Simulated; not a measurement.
# PtCl2 (Pnnm): Hubbard U and Hund's J by constrained RPA

How strongly is the local Coulomb interaction screened in PtCl2 (Pnnm)?

Method: non-magnetic LDA, then constrained RPA, plane waves, PAW.

**1. Set-up**

Symmetry: Pnnm, No. 58, orthorhombic system. Conventional cell: a = 3.762 Å, b = 11.209 Å, c = 3.432 Å, α = 90.00°, β = 90.00°, γ = 90.00°. Nearest to Pt lie 4 Cl at 2.31 Å. Cl has 2 Pt at 2.31 Å nearest. Farther neighbours and most contacts between anions are not listed.

Coordinates:

```cif
data_structure
_symmetry_space_group_name_H-M 'P 1'
_symmetry_Int_Tables_number 1
_cell_length_a 3.7623
_cell_length_b 11.2088
_cell_length_c 3.4316
_cell_angle_alpha 90.000
_cell_angle_beta 90.000
_cell_angle_gamma 90.000
_cell_volume 144.71
loop_
_atom_site_label
_atom_site_type_symbol
_atom_site_fract_x
_atom_site_fract_y
_atom_site_fract_z
_atom_site_occupancy
Pt1 Pt 0.00000 0.00000 0.50000 1
Pt2 Pt 0.50000 0.50000 0.00000 1
Cl3 Cl 0.88890 0.86665 0.00000 1
Cl4 Cl 0.38890 0.63335 0.50000 1
Cl5 Cl 0.11110 0.13335 0.00000 1
Cl6 Cl 0.61110 0.36665 0.50000 1
```

The cell and positions are those that the Materials Project relaxed with its own functionals (PBE, PBE+U or r2SCAN), kept fixed. At the settings of the band run the largest force is still 0.55 eV/Å. Spin-orbit coupling is left out unless a step names it. The default PAW set here is soft_2. Its files were made with PBE.

**2. LDA bands and orbital weights**

This step: DFT, LDA, plane waves, PAW.

File input.yaml:

```yaml
crystal:
  lattice:
    - [-0.71643646, -0.71643646, 3.62328928]
    - [-7.63300421, -7.63300421, -3.01856245]
    - [2.42648977, -2.42648977, 0.0]
  atoms:
    - { symbol: Pt, position: [0.0, 0.0, 0.5] }
    - { symbol: Pt, position: [0.5, 0.5, 0.0] }
    - { symbol: Cl, position: [0.88890426, 0.86664778, 0.0] }
    - { symbol: Cl, position: [0.38890426, 0.63335222, 0.5] }
    - { symbol: Cl, position: [0.11109574, 0.13335222, 0.0] }
    - { symbol: Cl, position: [0.61109574, 0.36664778, 0.5] }
kpoints:
  mp_grid: { grid: [8, 2, 6] }
  band_path:
    path:
      - [[0.0, 0.0, 0.0], [0.5, 0.0, 0.0], [0.5, 0.5, 0.0], [0.0, 0.5, 0.0], [0.0, 0.0, 0.0], [0.0, 0.0, 0.5], [0.5, 0.0, 0.5], [0.5, 0.5, 0.5], [0.0, 0.5, 0.5], [0.0, 0.0, 0.5]]
      - [[0.5, 0.0, 0.0], [0.5, 0.0, 0.5]]
      - [[0.0, 0.5, 0.0], [0.0, 0.5, 0.5]]
      - [[0.5, 0.5, 0.0], [0.5, 0.5, 0.5]]
    npoints: 10
hamiltonian:
  xc: lda
scf:
  occupations: { method: gaussian, width: 0.08 }
  n_extra_bands: 24
  max_iter: 150
output:
  eigenvalues: true
  forces: true
  stress: true
  fatbands: true
  write_density: true
  write_potential: true
  elf: true
  volumetric_format: npy
```

The run is started by

```sh
> dft run input.yaml --threads 4 --pin off --max-ram 9216MiB --backend cpu --events-out ev --progress --plain --runs-dir out
```

Numbers of over 12 decimals in the logs are rounded to 6 here.

The log of the run:

```text
scf.n_extra_bands = 24 over 32 filled bands (N_el = 64.0): the run solves 56 bands
Engine: dft, aarch64-unknown-linux-gnu
Pseudopotentials: kind: paw
Pseudopotential: Pt, paw, valence charge 18, recommended cutoff 420 eV (normal), Pt.paw
Pseudopotential: Cl, paw, valence charge 7, recommended cutoff 420 eV (normal), Cl.paw
Functional definition: SPW92
  exchange = slater_x
  correlation = pw_c
Crystal: 6 atoms, lattice volume = 144.712 Å³
Basis set: ecut = 420 eV, 2859 PW (Γ)
Bands: 56, of which v1, the nominal top of the filled ones, is band 32 counted from 1 (31 counted from 0)
Symmetry: 8 space group operations
Space group: Pnnm (ITA 58), of the structure as read, at distance tolerance 5.3e-5 Å
k-points: 40 of 96
Non-local potential: Pt, projectors of the file, l = 0: 3, l = 1: 2, l = 2: 2, l = 3: 1
Non-local potential: Cl, projectors of the file, l = 0: 2, l = 1: 2, l = 2: 2
PAW form: soft (Blöchl's): semilocal exchange-correlation on the pseudo side does not see the compensation charge
PAW frozen core: Pt, regenerated for the run's functional, and the local potential with it (the file was generated under x = pbe(κ = 0.804, μ = 0.219515), c = pbe(β = 0.066725))
PAW frozen core: Cl, regenerated for the run's functional, and the local potential with it (the file was generated under x = pbe(κ = 0.804, μ = 0.219515), c = pbe(β = 0.066725))
PAW one-centre angular grid: Pt, 590 points (default); XC on 64 Gauss nodes
PAW one-centre angular grid: Cl, 110 points (default); XC on 64 Gauss nodes
Initial density: superposition of atomic densities (neutral atoms: chi_scale 0, normalization atom), corrected by the library's trained network
Initial wavefunctions: pseudopotential atomic-orbital guess
Functional: x = slater, c = lda
SCF iter   1: F=—  HF=-28667.910432 eV  |F-HF|=—  |Δ(HF+E_count)|=         —  Δρ=7.13e-3  dr2=6.06e-2  ethr=1.77e-3  ⟨swp⟩=5.5  Hψ=9342  notcnv=0  defer=543
preconditioner: auto → Resta (q_TF=auto, 2.381 Å⁻¹)  ε∞=3.2  [insulator: Δε(μ)=0.875 eV  Ē_g=14.564 eV  σ=0.080 eV  W_gap=1.00  n_scr=32 (ndim 8)  ℏωp=21.4 eV  f_vac=0.089  D(μ)=0.00/eV (n_scr^D=0)  ε∞_Penn≈3.2]
SCF iter   2: F=—  HF=-28667.895101 eV  |F-HF|=—  |Δ(HF+E_count)|=   1.53e-2  Δρ=3.63e-3  dr2=1.41e-2  ethr=9.47e-5  ⟨swp⟩=1.0  Hψ=2601  notcnv=0  defer=616
SCF iter   3: F=—  HF=-28667.891357 eV  |F-HF|=—  |Δ(HF+E_count)|=   3.74e-3  Δρ=5.03e-4  dr2=5.12e-4  ethr=2.20e-5  ⟨swp⟩=2.6  Hψ=2450  notcnv=0  defer=616
SCF iter   4: F=—  HF=-28667.891355 eV  |F-HF|=—  |Δ(HF+E_count)|=   2.29e-6  Δρ=2.26e-4  dr2=9.95e-5  ethr=8.00e-7  ⟨swp⟩=2.0  Hψ=2176  notcnv=0  defer=616
SCF iter   5: F=—  HF=-28667.891361 eV  |F-HF|=—  |Δ(HF+E_count)|=   6.07e-6  Δρ=1.08e-4  dr2=2.25e-5  ethr=1.56e-7  ⟨swp⟩=2.0  Hψ=2266  notcnv=0  defer=616
SCF iter   6: F=—  HF=-28667.891360 eV  |F-HF|=—  |Δ(HF+E_count)|=   1.02e-6  Δρ=2.65e-5  dr2=1.49e-6  ethr=3.52e-8  ⟨swp⟩=2.0  Hψ=1854  notcnv=0  defer=616
SCF iter   7: F=-28667.891360 eV  HF=-28667.891360 eV  |F-HF|=3.03e-8  |Δ(HF+E_count)|=   4.15e-7  Δρ=5.58e-6  dr2=5.71e-8  ethr=1.56e-10  ⟨swp⟩=14.8  Hψ=17561  notcnv=0
SCF 1 converged in 7 iterations: F = -28667.891360 eV  dr2 = 5.71e-8
  greatest PAW one-centre occupation: 1.000 electrons in one spin orbital (limit 2), on the Pt atom at site 1 (counted from 0), in its partial waves of l = 0
NSCF: frozen V_eff on 124 k-points
SCF converged after 7 iterations
Free energy (F): -28667.891360 eV
Harris-Foulkes:  -28667.891360 eV  (|F-HF|=3.03e-8)
Internal energy: -28667.891360 eV  (E = F + TS)
E sigma→0 (E₀):  -28667.891360 eV
Fermi energy:    6.434636 eV
--- Per-component energies (eV) ---
  E_band       = -890.086151
  E_kinetic    = 1916.966057
  E_local      = -7375.800641  (includes V_loc(G=0)·N_el)
  E_nonlocal   = 537.695940
  E_hartree    = 2849.142478
  E_xc         = -938.432300
  E_vxc        = -1083.483568  (∫ρ·V_xc dr)
  E_paw        = -20857.061469  (= ΣΔE_a)
  E_vpaw       = -583.759514  (= ΣTr[D̂ρ^β])
  E_aug_tail   = 0.000709  (compensation charges beyond the density's cutoff)
  E_ewald      = -4802.091840
  E_core_change = 1.689706  (= ΣΔE_core)
  E_smearing   = -0.000000  (= −TS)
  E_closure    = -0.000000  (closes the sum)
  Σ components = -28667.891360   (vs F -28667.891360, Δ=0.00e0)
--- Forces (eV/Å), atoms counted from 1 ---
  atom   1  Pt     0.00000000     0.00000000    -0.00000000
  atom   2  Pt    -0.00000000     0.00000000     0.00000000
  atom   3  Cl    -0.39002037    -0.39002037     0.01648702
  atom   4  Cl     0.32740153     0.32740153     0.30020006
  atom   5  Cl     0.39002037     0.39002037    -0.01648702
  atom   6  Cl    -0.32740153    -0.32740153    -0.30020006
  max |Σ_I F_I| component: 0.00e0 eV/Å
--- Stress (GPa, compression-positive) ---
       -5.132969       0.432683      -0.569261
        0.432683      -5.132969      -0.569261
       -0.569261      -0.569261      -2.046441
  P = ⅓ Tr σ = -4.1041 GPa (-41.041 kbar)
--- Band table (eV; the first three rows and the last of 40) ---
  k-point 0: bands = [... 28 lower, 4.5503, 4.5504, 5.8006, 5.9906, 7.4815, 7.8769, 9.3756, 11.0205, ... 20 higher]
  k-point 1: bands = [... 28 lower, 4.8999, 5.0049, 5.5509, 5.6903, 7.0497, 7.2512, 10.2304, 10.9009, ... 20 higher]
  k-point 2: bands = [... 28 lower, 4.9240, 4.9451, 5.4780, 5.5902, 6.8836, 7.5988, 10.3784, 11.0293, ... 20 higher]
  k-point 39: bands = [... 28 lower, 5.5948, 5.5948, 5.8413, 5.8413, 7.6134, 7.6134, 9.7633, 9.7633, ... 20 higher]
```

Wall time 14 s (4 threads of Arm Neoverse V2, shared host); peak memory 0.8 GiB; 54 s of CPU time.

The column dr2 measures how far the density is from self-consistency, as an energy; F and HF (Harris–Foulkes) agree once it is small.

This step gave:

* pressure: -4.104 GPa
* filled bands: 32
* gap: 0.7540 eV
* valence top at: Γ
* conduction bottom at: k = (0.000, 0.000, 0.250)
* least direct gap: 1.288 eV

The gap is indirect, with the least direct gap 0.53 eV higher. The pressure of -4 GPa says that this functional would shrink the cell; it is kept.

The electronic bands at the labelled points (eV, zero at the Fermi level):

```csv
point,band 29,band 30,band 31,band 32,band 33,band 34,band 35,band 36
Γ,-1.88,-1.88,-0.63,-0.44,1.05,1.44,2.94,4.59
halfway,-1.50,-1.46,-0.69,-0.57,1.12,1.41,3.56,4.23
X,-0.70,-0.70,-0.69,-0.69,1.28,1.28,4.09,4.09
halfway,-0.77,-0.77,-0.64,-0.64,1.28,1.28,4.17,4.17
S,-0.81,-0.81,-0.62,-0.62,1.28,1.28,4.29,4.29
halfway,-1.48,-1.48,-0.64,-0.64,1.26,1.26,3.91,3.91
Y,-1.88,-1.88,-0.54,-0.54,1.24,1.24,3.56,3.56
halfway,-1.88,-1.88,-0.60,-0.47,1.10,1.38,3.11,4.16
Γ,-1.88,-1.88,-0.63,-0.44,1.05,1.44,2.94,4.59
halfway,-1.24,-1.18,-1.11,-1.09,0.31,0.91,4.21,4.48
Z,-1.74,-1.74,-0.63,-0.63,1.23,1.23,3.90,3.90
halfway,-1.41,-1.41,-0.75,-0.75,1.22,1.22,3.96,3.96
U,-0.88,-0.88,-0.57,-0.57,1.23,1.23,3.22,3.22
halfway,-0.86,-0.86,-0.58,-0.58,1.20,1.20,3.27,3.27
R,-0.84,-0.84,-0.59,-0.59,1.18,1.18,3.33,3.33
halfway,-1.41,-1.41,-0.74,-0.74,1.21,1.21,3.95,3.95
T,-1.75,-1.75,-0.63,-0.63,1.21,1.21,4.03,4.03
halfway,-1.75,-1.75,-0.63,-0.63,1.22,1.22,3.96,3.96
Z,-1.74,-1.74,-0.63,-0.63,1.23,1.23,3.90,3.90
jump to X,-0.70,-0.70,-0.69,-0.69,1.28,1.28,4.09,4.09
halfway,-1.37,-1.37,-0.72,-0.72,0.67,0.67,4.01,4.01
U,-0.88,-0.88,-0.57,-0.57,1.23,1.23,3.22,3.22
jump to Y,-1.88,-1.88,-0.54,-0.54,1.24,1.24,3.56,3.56
halfway,-1.21,-1.21,-1.09,-1.09,0.59,0.59,4.40,4.40
T,-1.75,-1.75,-0.63,-0.63,1.21,1.21,4.03,4.03
jump to S,-0.81,-0.81,-0.62,-0.62,1.28,1.28,4.29,4.29
```

Of the projections kept (Pt 5d, Cl 3p), the largest for each band there; the rest of the weight can lie on other orbitals:

```csv
point,band 29,band 30,band 31,band 32,band 33,band 34,band 35,band 36
Γ,Pt 5d 1.00,Pt 5d 1.00,Pt 5d 0.62,Pt 5d 0.57,Cl 3p 0.55,Cl 3p 0.56,Cl 3p 0.17,Cl 3p 0.27
X,Pt 5d 0.78,Pt 5d 0.78,Pt 5d 0.65,Pt 5d 0.65,Cl 3p 0.56,Cl 3p 0.56,Cl 3p 0.05,Cl 3p 0.05
S,Pt 5d 0.75,Pt 5d 0.75,Pt 5d 0.69,Pt 5d 0.69,Cl 3p 0.56,Cl 3p 0.56,Cl 3p 0.02,Cl 3p 0.02
Y,Pt 5d 1.00,Pt 5d 1.00,Pt 5d 0.59,Pt 5d 0.59,Cl 3p 0.55,Cl 3p 0.55,Cl 3p 0.20,Cl 3p 0.20
Γ,Pt 5d 1.00,Pt 5d 1.00,Pt 5d 0.62,Pt 5d 0.57,Cl 3p 0.55,Cl 3p 0.56,Cl 3p 0.17,Cl 3p 0.27
Z,Pt 5d 0.85,Pt 5d 0.85,Pt 5d 0.53,Pt 5d 0.53,Pt 5d 0.49,Pt 5d 0.49,Cl 3p 0.27,Cl 3p 0.27
```

ELF in the ab plane at fractional z = 0.500, with atoms of Pt and Cl within 0.2 Å of it. It is the smooth field of the valence electrons, not physical close to the nuclei.

Ten even steps from '_' (0.01) to '@' (0.92), each cell a mean:
```
####**====--..__..--==++**##
**++++==--::______::::--==++
::::::::....________....::::
____________________________
____________________________
______::--==++==::..________
..--**%%@@@@@@@@%%**--______
==%%@@@@@@@@@@@@@@@@**::____
++%%@@@@##==++%%@@@@**::____
--##@@@@%%****%%%%##==..____
..--++**####****==::..______
____....::::......__________
__________..::--======--::__
..____..::++######%%%%%%##==
::____::**%%%%##==++%%@@@@%%
--____--##@@@@%%****@@@@@@%%
..____::**@@@@@@@@@@@@@@%%**
________::==##%%%%%%##++--..
____________....::....______
____________________________
....__________________......
----::::..________..::------
##**++==--::____..--====****
####**++==--..__..--==++**##
```
Columns run along a (3.8 Å), rows up along b (11.2 Å). Atoms in or near the plane, at fractional coordinates: Pt at (0.00, 0.00), Cl at (0.39, 0.63), Cl at (0.61, 0.37).

Electrostatic potential energy in the ab plane at fractional z = 0.500, with atoms of Pt and Cl within 0.2 Å of it. With pseudopotentials it is smooth inside the atoms' cores, unlike the true potential.

Ten even steps from '0' (-52 eV) to '9' (12 eV), each cell a mean:
```
00168999998410
34689999999864
89999999999998
99999999999999
99999999999999
99999999999999
99998888999999
99863224799999
99731001589999
99852113689999
99987778899999
99999999999999
99999999899999
99999976446899
99999841001589
99999841001589
99999986556899
99999999999999
99999999999999
99999999999999
99999999999999
77899999999987
11479999999631
00058999998300
```
Columns run along a (3.8 Å; values clipped at the 3rd and 97th percentile), rows up along b (11.2 Å). Atoms in or near the plane, at fractional coordinates: Pt at (0.00, 0.00), Cl at (0.39, 0.63), Cl at (0.61, 0.37).

[end of part 1 of 2]

[Paths, hosts, dates, memory and timing lines, banners, echoed tables and standing remarks are left out of the program output.]

[Logs are printed without paths, hosts, clocks, repeated set-up lines and the standing remarks that a program may print on its own settings, such as how far it seeks lower states.]

[Runs of the session that timed out or met a known fault of the program may be left out.]

[Hosts, paths, dates, database ids (printed as entryN), source tags and the programs' standing remarks are cut or masked in the printed files.]
